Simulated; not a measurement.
Two G0W0 runs on ZnF2 (P4_2/mnm).

It takes space group P4_2/mnm (No. 136, tetragonal). Conventional cell: a = 4.705 Å, b = 4.705 Å, c = 3.134 Å, α = 90.00°, β = 90.00°, γ = 90.00°. Nearest to Zn lie 6 F at 2.01 to 2.05 Å. Nearest to F lie 3 Zn at 2.01 to 2.05 Å. Farther neighbours and most contacts between anions are not listed.

```xyz
6
Lattice="4.7048 0.0000 0.0000 0.0000 4.7048 0.0000 0.0000 0.0000 3.1338" Properties=species:S:1:pos:R:3 pbc="T T T"
Zn    0.0000    0.0000    0.0000
Zn    2.3524    2.3524    1.5669
F     1.4227    1.4227    0.0000
F     0.9297    3.7751    1.5669
F     3.2821    3.2821    0.0000
F     3.7751    0.9297    1.5669
```

The cell and positions come from the Crystallography Open Database and are kept as given unless a step says otherwise. PAW set soft_2, made with PBE.

The first (start LDA+U(Zn-d,6), 4×4×4 mesh, 289 empty bands, screening to 150 eV; 1 × NVIDIA H100 80GB HBM3 (shared by 3 runs) with 3 threads of AMD EPYC 7R13 (Zen 3), shared host) gave, on its mesh: starting gap 4.16 eV, G0W0 gap 7.26 eV, RPA ε∞ (mean) 2.54, 24 s.

Question: The second changes start from LDA+U(Zn-d,6) to LDA+U(Zn-d,8). What does it give?

It gave: starting gap 4.30 eV, G0W0 gap 7.37 eV, RPA ε∞ (mean) 2.52, 26 s. The G0W0 gap moves by +0.10 eV, +0.14 eV from the start and −0.03 eV from the correction. Σc changes by −0.09 eV at the valence top and +0.01 eV at the conduction bottom, and Σx − Vxc between them by −0.14 eV.

Limits: not at the basis limit; d shell near the gap, gap tends to lie low; coarse k mesh.

[Paths, hosts, dates, memory and timing lines, banners, echoed tables and standing remarks are left out of the program output.]

[Logs are printed without paths, hosts, clocks, repeated set-up lines and the standing remarks that a program may print on its own settings, such as how far it seeks lower states.]

[Runs of the session that timed out or met a known fault of the program may be left out.]

[Cells called generated may have been cut or substituted from an entry of the Crystallography Open Database or the Materials Project.]

[Hosts, paths, dates, database ids (printed as entryN), source tags and the programs' standing remarks are cut or masked in the printed files.]
